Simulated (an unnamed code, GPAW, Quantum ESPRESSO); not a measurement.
# Bands by layer and vacuum level of monolayer T-CdCl2, part 6 of 8

Wanted: the bands by layer, the work function or ionisation potential, and valence spectra of monolayer T-CdCl2. Spin–orbit coupling is left out of the bands unless a step names it.

unnamed code, Quantum ESPRESSO 7.5 and GPAW 26.7.0; DFT, LDA, plane-wave PAW, default files, scalar-relativistic (the session's first sound run).

So far. Step 2 (The crystal that the slab is cut from): At this lattice the functional leaves a pressure of -3.4 GPa, which narrows the bands against the functional's own equilibrium. Step 4 (Bands by layer): The largest force component on a free atom is 0.082 eV/Å. The relaxation held a dispersion term that this run leaves out, so the two needn't agree; the term doesn't enter the levels.

### Step 9. The same cell in GPAW

This step: DFT, LDA, PAW datasets of GPAW, plane waves, scalar-relativistic (GPAW 26.7.0).

GPAW, with its own PAW datasets and plane waves, is a further check on the main run's cell.

Input file run.py:

```python
import json
import numpy as np
from ase import Atoms
from ase.parallel import paropen
from gpaw import GPAW, PW, FermiDirac, Mixer, MixerDif, setup_paths

atoms = Atoms(['Cl', 'Cd', 'Cl'],
              cell=[[3.857618, 0.0, 0.0], [1.91618, 3.348375, 0.0], [0.0, 0.0, 17.873967]],
              scaled_positions=[[0.931124, 0.973953, 0.575526], [0.597231, 0.640694, 0.5], [0.263338, 0.307435, 0.424474]],
              pbc=(True, True, True))
params = dict(mode=PW(420),
              xc='LDA',
              kpts={'size': (8, 8, 1), 'gamma': True},
              occupations=FermiDirac(0.02),
              nbands=-8,
              maxiter=200,
              txt='gs.txt',
              mixer=Mixer(0.05, 8, 80))
atoms.calc = calc = GPAW(**params)
atoms.get_potential_energy()
ef = calc.get_fermi_level()
nk, ns = len(calc.get_ibz_k_points()), calc.get_number_of_spins()
out = dict(free=atoms.get_potential_energy(force_consistent=True), ef=ef, nel=calc.get_number_of_electrons(), cell=atoms.cell[:], frac=atoms.get_scaled_positions(wrap=False),
           eig=[[calc.get_eigenvalues(k, s) for k in range(nk)] for s in range(ns)], forces=atoms.get_forces(apply_constraint=False))
out['v'] = calc.get_electrostatic_potential().mean(axis=(0, 1))
out['site_potential'] = calc.get_atomic_electrostatic_potentials()
dos = calc.dos(shift_fermi_level=False)
e = ef + np.arange(-30, 12, 0.05)
out['e'], out['dos'] = e - ef, dos.raw_dos(e, width=0.12)
kpts = [[0.5, 0.0, 0.0], [0.458333, 0.0, 0.0], [0.416667, 0.0, 0.0], [0.375, 0.0, 0.0], ..., [0.022727, -0.022727, 0.0]]  # list cut here
bands = calc.fixed_density(kpts=kpts, symmetry='off', txt='bands.txt', convergence={'bands': -2})
out['band_e'] = [[bands.get_eigenvalues(k, s) for k in range(len(kpts))] for s in range(ns)]
bands.write('bands.gpw', mode='all')
with paropen('out.json', 'w') as f:
    json.dump(out, f, default=lambda a: a.tolist())
```

Started as:

```sh
> OMP_NUM_THREADS=1 mpirun -n 4 gpaw python run.py > run.log
```

The log of the run:

```text
__  _  _
 | _ |_)|_||  |
 |__||  | ||/\| - 26.7.0

units:  Angstrom and eV
cores:  4
OpenMP: True

Versions:

Paths:

Git-hashes:

OMP_NUM_THREADS: 1

Environment variables:
  GPAW_CPUPY:          False
  GPAW_DEBUG:          False
  GPAW_MPI_BACKEND:    cgpaw
  GPAW_MPI_OPTIONS:    None
  GPAW_NO_C_EXTENSION: False
  GPAW_NO_GPU_MPI:     False
  GPAW_TRACE:          False
  GPAW_USE_GPUS:       False

Input parameters:
  mode=PW(ecut=420.0),
  kpts=MonkhorstPack(size=(8, 8, 1), gamma=True),
  maxiter=200,
  mixer=Pulay(name='pulay', nmaxold=8, beta=0.05, weight=80, sigma=0.015, g_ss=None),
  nbands=-8,
  occupations=Occupations(name='fermi-dirac', width=0.02, fixmagmom=False),
  xc=XC(name='LDA')

Diagonalizing LCAO Hamiltonian
Converting LCAO to pw mode

                  Cl

            Cd

       Cl

Atoms  # Å, Bohr magnetons
|   | symbol |        x |        y |         z |    initial magnetic moments |
|---|--------|----------|----------|-----------|-----------------------------|
| 0 |     Cl | 5.458190 | 3.261160 | 10.286933 | ( 0.0000,  0.0000,  0.0000) |
| 1 |     Cd | 3.531574 | 2.145284 |  8.936984 | ( 0.0000,  0.0000,  0.0000) |
| 2 |     Cl | 1.604958 | 1.029408 |  7.587034 | ( 0.0000,  0.0000,  0.0000) |

Unit cell  # Å
| periodic |        x |        y |         z |   lengths |    angles |
|----------|----------|----------|-----------|-----------|-----------|
|      yes | 3.857618 | 0.000000 |  0.000000 |  3.857618 | 90.000000 |
|      yes | 1.916180 | 3.348375 |  0.000000 |  3.857896 | 90.000000 |
|      yes | 0.000000 | 0.000000 | 17.873967 | 17.873967 | 60.218719 |

Number of symmetries: 1
Symmetry operations  # r_c * U_cc + t_c -> r_c
|   | kind |            matrix            |
|---|------|------------------------------|
| 0 |  E   |  1, 0, 0,  0, 1, 0,  0, 0, 1 |

BZ-sampling:
  Number of BZ points: 64
  Number of IBZ points: 34

  Monkhorst-Pack size: [8, 8, 1]
  Monkhorst-Pack shift: [0.0625, 0.0625, 0.0]

K-points  # in reciprocal-cell coordinates
|     |                                coordinates |     weight |
|-----|--------------------------------------------|------------|
|   0 | (  0.00000000,   0.00000000,   0.00000000) | 0.01562500 |
|   1 | (  0.00000000,   0.12500000,   0.00000000) | 0.03125000 |
|   2 | (  0.00000000,   0.25000000,   0.00000000) | 0.03125000 |
|   3 | (  0.00000000,   0.37500000,   0.00000000) | 0.03125000 |
|   4 | (  0.00000000,   0.50000000,   0.00000000) | 0.01562500 |
|   5 | (  0.12500000,  -0.37500000,   0.00000000) | 0.03125000 |
|   6 | (  0.12500000,  -0.25000000,   0.00000000) | 0.03125000 |
|   7 | (  0.12500000,  -0.12500000,   0.00000000) | 0.03125000 |
|   8 | (  0.12500000,   0.00000000,   0.00000000) | 0.03125000 |
|   9 | (  0.12500000,   0.12500000,   0.00000000) | 0.03125000 |
| ... |                                            |            |
|  33 | (  0.50000000,   0.50000000,   0.00000000) | 0.01562500 |

Plane wave coefficients: 4543
Cutoff: 420.0 eV

Spin-components: 1 (collinear spins)
Bands:           21
Projectors:      16
Spin-degeneracy: 2
Datatype:        complex128

  Storage: CPU
  Wave functions: 51_853_536 bytes (12_963_384 per core)
  Projectors: 56_791_968 bytes (14_197_992 per core)

Parallelization:
  kpt:    4
  domain: 1
  band:   1

Density:
  Valence electrons: 26.0
  Components: 1
  Grid points: [20 20 90]
  Charge: 0.0  # |e|

Potential:
  Grid points: [20 20 90]

species:
  Cl:
    name:    Chlorine
    Z:       17.0
    valence: 7
    core:    10
    charge:  0.0  # [|e|]
    file:    Cl.LDA.gz
    compensation charges:
      type: gauss
      rc: 0.25  # [Å]
      lmax: 2
    cutoffs:
      filter: 1.40  # [Å]
      core: 1.49  # [Å]
    projectors
    | kind |    occ | energy [eV] | rcut [Å] |
    |------|--------|-------------|----------|
    |   3s |  2.000 |     -20.688 |    0.794 |
    |   3p |  5.000 |      -8.701 |    0.794 |
    |    s |        |       6.523 |    0.794 |
    |    p |        |      18.511 |    0.794 |
    |    d |        |       0.000 |    0.794 |

    Using partial waves for Cl as LCAO basis

  Cd:
    name:    Cadmium
    Z:       48.0
    valence: 12
    core:    36
    charge:  0.0  # [|e|]
    file:    Cd.LDA.gz
    compensation charges:
      type: gauss
      rc: 0.38  # [Å]
      lmax: 2
    cutoffs:
      filter: 2.12  # [Å]
      core: 2.62  # [Å]
    projectors
    | kind |    occ | energy [eV] | rcut [Å] |
    |------|--------|-------------|----------|
    |   5s |  2.000 |      -5.950 |    1.191 |
    |   5p |  0.000 |      -1.328 |    1.228 |
    |   4d | 10.000 |     -11.904 |    1.164 |
    |    s |        |      21.261 |    1.191 |
    |    p |        |      25.883 |    1.228 |
    |    d |        |      15.307 |    1.164 |

    Using partial waves for Cd as LCAO basis

Reference energy: -177074.225918  # eV

eigensolver:
  PPCG
  Converge bands: occupied
  niter=2

density mixing:
  Pulay-Mixer
  Linear mixing parameters: 0.05
  Old densities: 8
  Fourier metric: weight=80, sigma=0.015

occupation numbers:
  Fermi-Dirac:
    width: 0.0200  # eV

poisson solver:
  ecut: 3360.0  # eV

xc functional:
  name: None

convergence criteria:
- Maximum [total energy] change in last 3 cyles: 0.0005 eV / valence electron
- Maximum integral of absolute [dens]ity change: 0.0001 electrons / valence electron
- Maximum integral of absolute [eigenst]ate change: 4e-08 eV^2 / valence electron
maximum number of iterations: 200

SCF iterations
|iter     |      energy | eigst |  dens |
|---------|-------------|-------|-------|
|iter:   1|   -9.768765 | -0.55 |       |
|iter:   2|   -9.658583 | -1.85 | -1.23 |
|iter:   3|   -9.253233 | -1.47 | -1.27 |
|iter:   4|   -9.241272 | -2.72 | -1.57 |
|iter:   5|   -9.214670 | -2.55 | -1.63 |
|iter:   6|   -9.218108 | -3.69 | -2.23 |
|iter:   7|   -9.211245c| -3.05 | -2.17 |
|iter:   8|   -9.211238c| -4.65 | -2.84 |
|iter:   9|   -9.211209c| -4.79 | -2.90 |
|iter:  10|   -9.211182c| -5.40 | -3.20 |
|iter:  11|   -9.211166c| -5.26 | -3.46 |
|iter:  12|   -9.211162c| -6.44 | -3.80 |
|iter:  13|   -9.211162c| -7.55c| -4.34c|

Converged in 13 steps
Energy contributions relative to reference atoms: (reference = -177074.225918)

Energy contributions:
  Kinetic:          21.498023
  Coulomb:         -19.313924
  Zero:              0.069587
  External:          0.000000
  Xc:              -11.464848
  Entropy:          -0.000000
  Spinorbit:         0.000000
  ----------------------------
  Free energy:      -9.211162
  Extrapolated:     -9.211162

dipole moment: (15.285809, 11.119332, -0.000022)  # |e|*Ang

Fermi level: -2.826
Eigenvalues  # (at kpt = [0.000, 0.000, 0.000])
| band index |      eig [eV] | occ [0-2] |
|------------|---------------|-----------|
|          0 |       -18.802 |     2.000 |
|        ... |               |           |
|          5 |       -11.084 |     2.000 |
|          6 |       -11.082 |     2.000 |
|          7 |        -7.703 |     2.000 |
|          8 |        -5.849 |     2.000 |
|          9 |        -5.835 |     2.000 |
|         10 |        -5.735 |     2.000 |
|         11 |        -5.150 |     2.000 |
|         12 |        -5.141 |     2.000 |
|         13 |        -1.252 |     0.000 |
|         14 |         0.741 |     0.000 |
|         15 |         2.614 |     0.000 |
|         16 |         2.690 |     0.000 |
|         17 |         3.574 |     0.000 |
|         18 |         3.701 |     0.000 |
|         19 |         3.745 |     0.000 |
|         20 |         4.611 |     0.000 |

Gap: 3.889 eV
Transition (v -> c):
  (s=0, k=4, n=12, [0.00, 0.50, 0.00]) -> (s=0, k=0, n=13, [0.00, 0.00, 0.00])
Direct/indirect transitions are different
Direct gap: 3.889 eV
Transition at: (s=0, k=0, n=12, [0.00, 0.00, 0.00])

Forces  # eV/Ang
|        x |        y |        z |
|----------|----------|----------|
| -0.00417 |  0.00098 |  0.07473 |  # Cl   0
| -0.00001 |  0.00000 |  0.00002 |  # Cd   1
|  0.00417 | -0.00097 | -0.07467 |  # Cl   2

```

Hardware: 4 MPI ranks of Arm Neoverse V1, shared host.

Numbers from this step:

```
free energy                                                         : -9.211 eV
Fermi energy                                                        : -2.826 eV
gap on the k-mesh                                                   : 3.889 eV
ionisation potential, upper face                                    : 8.096 eV
upper vacuum level less the lowest empty level (Kohn–Sham affinity) : 4.207 eV
ionisation potential, lower face                                    : 8.096 eV
```

A(k,E), total over k along the path and E. Zero: valence-band maximum.

Values in eV⁻¹, 12 rows by 16 columns, each cell a mean:
```
1.0 1.0 0.7 0.1 0.1 0.4 1.0 1.0 1.0 1.0 0.9 0.9 1.0 1.0 0.3 0.1
0.1 0.1 0.4 1.1 1.0 0.8 0.1 0.1 0.1 0.0 0.0 0.0 0.0 0.0 0.7 1.0
0.0 0.0 0.0 0.1 0.1 0.0 0.0 0.0 0.0 0.0 0.0 0.0 0.0 0.0 0.0 0.1
0.0 0.0 0.0 0.0 0.0 0.0 0.0 0.0 0.0 0.0 0.0 0.0 0.0 0.0 0.0 0.0
0.0 0.0 0.0 0.0 0.0 0.0 0.0 0.0 0.0 0.0 0.0 0.0 0.0 0.0 0.0 0.0
0.2 0.2 0.2 0.2 0.3 0.2 0.2 0.2 0.2 0.1 0.1 0.1 0.1 0.1 0.1 0.3
2.0 1.9 2.8 4.0 4.5 3.1 2.1 1.8 2.0 2.2 2.0 2.0 2.4 2.7 3.2 4.6
2.0 2.0 2.0 1.0 0.6 1.9 2.3 2.0 2.2 1.1 0.8 0.8 1.1 2.0 1.8 0.6
0.5 1.0 0.4 0.8 1.0 0.4 0.8 0.8 0.4 1.5 2.5 2.3 2.0 0.7 0.4 1.0
1.6 1.0 0.8 0.3 0.2 0.7 1.0 1.4 1.9 1.2 1.0 1.0 1.0 1.2 0.7 0.2
0.1 0.0 0.0 0.0 0.0 0.0 0.0 0.1 0.1 0.1 0.2 0.2 0.1 0.0 0.0 0.0
0.0 0.0 0.0 0.0 0.0 0.0 0.0 0.0 0.0 0.0 0.0 0.0 0.0 0.0 0.0 0.0
```
Columns: k along the path (Å⁻¹) from 0 to 3.50 (not evenly spaced); rows upwards: E (eV) from -5.38 to 5.56.

Peaks of A(k,E) at the labelled points: for each region the eleven nearest the zero at most, each over 6 % of that point's highest, and the highest may be left out; weight and spread sum the levels within three half widths or 0.3 eV, so near peaks share levels. Peaks of the spectral function, the first 40 of 75 rows:

```csv
point,weight on,E (eV),A (1/eV),weight near the peak,rms spread of levels (eV)
S,total,-3.46,6.217,1,0
S,total,-2.76,6.19,1,0
S,total,-1.66,6.371,1,0
S,total,-1.22,6.404,1,0
S,total,-0.1,7.571,2,0.053
S,total,0,7.568,2,0.053
S,total,4.84,6.28,1,0
S,top,-3.46,1.557,0.25,0
S,top,-2.76,1.862,0.301,0
S,top,-1.66,1.951,0.306,0
S,top,-1.22,1.965,0.307,0
S,top,-0.1,2.212,0.653,0.053
S,top,0,2.729,0.653,0.053
S,top,4.84,1.413,0.225,0
S,middle,-3.46,1.751,0.282,0
S,middle,-2.76,1.229,0.198,0
S,middle,-1.66,1.006,0.157,0
S,middle,-1.22,1.314,0.206,0
S,middle,-0.1,1.446,0.275,0.044
S,middle,4.84,2.37,0.378,0
Γ,total,-2.56,6.366,1,0
Γ,total,-0.7,13.61,3,0.051
Γ,total,-0.6,8.917,3,0.051
Γ,total,0,12.74,2,0.005
Γ,total,3.9,6.273,1,0
Γ,top,-2.56,1.708,0.268,0
Γ,top,-0.7,4.628,0.968,0.049
Γ,top,-0.6,2.661,0.968,0.049
Γ,top,0,4.609,0.725,0.005
Γ,top,3.9,1.344,0.214,0
Γ,middle,-2.56,1.95,0.307,0
Γ,middle,-0.7,1.352,0.397,0.053
Γ,middle,-0.6,1.586,0.397,0.053
Γ,middle,0,1.035,0.161,0.005
Γ,middle,3.9,1.926,0.307,0
N,total,-3.44,6.383,1,0
N,total,-2.78,6.273,1,0
N,total,-1.68,6.272,1,0
N,total,-1.22,6.263,1,0
N,total,-0.1,7.794,2,0.048
```

From the valence-band maximum. Table of planar mean, electrostatic potential by z:

```csv
z (Å),"planar mean, electrostatic potential (eV)"
0,8.10
1,8.10
2,8.10
3,8.10
4,8.10
5,8.09
6,7.92
7,3.07
8,-3.30
9,-9.06
10,-5.55
11,4.76
12,7.98
13,8.09
14,8.10
15,8.10
16,8.10
17,8.10
```

The DOS has structure finer than the step of the table below, so its rows give means over 0.5 eV, whole bins alone (the curve runs from -14.9 to 7.97 eV). Peaks (eV: height): -13.03: 11.1, -5.93: 20.7, -3.43: 3.82, -1.23: 4.57, -0.13: 10.6, 5.07: 3.22, 7.37: 3.33.

Table of DOS by E, zero at the valence-band maximum; means over each step:

```csv
E (eV),DOS (states/eV/cell)
-14.5,0
-14.0,0.0312
-13.5,1.77
-13.0,6.14
-12.5,0.0624
-12.0,0
-11.5,0
-11.0,0
-10.5,0
-10.0,0
-9.5,0
-9.0,0
-8.5,0
-8.0,0
-7.5,0
-7.0,5.6e-4
-6.5,4.73
-6.0,14.2
-5.5,1.03
-5.0,0
-4.5,0
-4.0,0.00636
-3.5,2.14
-3.0,1.57
-2.5,2.24
-2.0,2.53
-1.5,3.45
-1.0,3.05
-0.5,3.32
0.0,5.68
0.5,0.0109
1.0,0
1.5,0
2.0,0
2.5,0
3.0,0
3.5,0.00498
4.0,0.148
4.5,0.392
5.0,2.53
5.5,0.931
6.0,0.0958
6.5,0.419
7.0,1.41
7.5,1.88
```

Levels are drawn here with a half width of 0.05 eV, so heights of A(k,E) don't compare between steps with other widths.

(Part 6 of 8 ends here.)

[Logs are printed without paths, hosts, clocks, repeated set-up lines and the standing remarks that a program may print on its own settings, such as how far it seeks lower states.]

[Hosts, paths, dates, database ids (printed as entryN), source tags and the programs' standing remarks are cut or masked in the printed files.]

[Maps of the electrostatic potential energy from the unnamed code leave out the sawtooth potential of an applied field or a dipole correction, so their vacuum need not be flat; work functions include it.]
